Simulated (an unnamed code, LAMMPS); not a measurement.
**What do other settings change for aqueous Cd2+ and triflate, 1.6 mol of salt per kg of water at 300 K (122 atoms)?**

Density of this cell: 1.36 g/cm³. The cell holds 122 atoms: 41 O, 2 S, 2 C, 6 F, 70 H and 1 Cd. Its edges and angles: a = 10.827 Å, b = 10.827 Å, c = 10.827 Å, α = 90.0°, β = 90.0°, γ = 90.0°. 35 H2O, 1 Cd2+, 2 triflate placed at random, at 1.36 g/cm³; overlaps pushed apart, then 10 ps at 420 K with divalent ions of Li, Roberts, Chakravorty and Merz (J. Chem. Theory Comput. 9, 2733 (2013)); MMFF94 bonds, angles, torsions, charges and radii (Halgren, J. Comput. Chem. 17, 490 (1996)) in harmonic and 12-6 forms; SPC/E water (Berendsen, Grigera and Straatsma, J. Phys. Chem. 91, 6269 (1987)). Snapshot after 20 ps at 300 K and fixed volume.

Geometry: as built.

Reference run: Kohn-Sham DFT, PBE+D4, PAW (set soft_2), plane waves (unnamed code), cutoff 420 eV, Γ point, gaussian smearing of 0.025 eV.

| Item | Value |
| --- | --- |
| r.m.s. force component | 0.6575 eV/Å |
| pressure | -0.4284 GPa |
| gap (highest filled to lowest empty level) | 3.993 eV |
| SCF cycles | 9 |
| time | 6.4 s on 4 threads of AMD EPYC 9R45, shared host |

Q: Estimate how much each variant changes the results, and its time and memory.
- functional RPBE+D4
- cutoff 300 eV
- support functions low
- functional r2SCAN+D4 (500 eV)
- functional revPBE+D4
- own harder PAW set (1050 eV)
- k-mesh 2×2×2
- support functions medium
- hamiltonian.xc = "pbesol" and scf.mixing.preconditioner = "ldos"

Differences are against the plane-wave reference (Kohn-Sham DFT, PBE+D4, PAW (set soft_2), plane waves), whose r.m.s. force component is 0.657 eV/Å. Energies are set beside the reference only for runs with its functional, potentials and electron count. The program adds a Pulay correction for the finite basis to its stress, so pressure follows the cutoff otherwise than in a code without one. Times are for 4 threads of AMD EPYC 9R45, shared host. The reference's time includes grids, which some other runs skip.

```
                                                             run  Δ force, r.m.s. (meV/Å)  share of r.m.s. force (%)  Δ energy (meV/atom)  Δ pressure (GPa)  Δ gap (eV)  cycles   time  host memory (GiB)
                                                       reference                        -                          -                    -                 -           -       9  6.4 s                1.6
                                              functional RPBE+D4                     75.9                       11.5                    -             0.441       0.157       9  6.2 s                1.6
                                                   cutoff 300 eV                     58.1                       8.83                  216           -0.0885     -0.0421       9  4.2 s                1.2
                                           support functions low                     11.4                       1.73                -6.03           -0.0656      2.0e-4      12   48 s                2.5
                                   functional r2SCAN+D4 (500 eV)                      276                       42.0                    -             -2.27       0.621       9   15 s                3.3
                                            functional revPBE+D4                     61.0                       9.28                    -             0.229       0.189       9  6.2 s                1.6
                                    own harder PAW set (1050 eV)                     12.1                       1.84                    -           -0.0437      0.0064      12   21 s                5.7
                                                    k-mesh 2×2×2                     1.65                      0.251               -0.159           -0.0026     -0.0015       9   34 s                7.1
                                        support functions medium                     11.7                       1.78                -6.10           -0.0717      5.0e-4      14   79 s                3.9
hamiltonian.xc = "pbesol" and scf.mixing.preconditioner = "ldos"                      124                       18.9                    -            -0.769     -0.0395       9  6.3 s                1.7
```

Among the changes of functional, dispersion, potentials or spin set against this reference that can be judged, functional r2SCAN+D4 (500 eV) moves the forces most, by 276 meV/Å r.m.s. (42 %). Left aside, for changing more than the model or being in doubt: hamiltonian.xc = "pbesol" and scf.mixing.preconditioner = "ldos" (124 meV/Å). Among numerical settings the force difference runs from 1.6 meV/Å (k-mesh 2×2×2) to 58 meV/Å (cutoff 300 eV). At 122 atoms the fastest of the runs at a preset level, support functions low, takes roughly 7.4 times the time of plane waves (whose run also made extra analyses, so the like-for-like ratio is larger), in 12 SCF cycles against 9. Differences between support functions and plane waves include what basis error the plane-wave run still has. 

[Logs are printed without paths, hosts, clocks, repeated set-up lines and the standing remarks that a program may print on its own settings, such as how far it seeks lower states.]

[Hosts, paths, dates, database ids (printed as entryN), source tags and the programs' standing remarks are cut or masked in the printed files.]

[The MMFF94 radii named for the starting cell were scaled by 0.96; in molecules described by MMFF94, hydrogen bound to N, O or S took a small fixed 12-6 site in their place.]
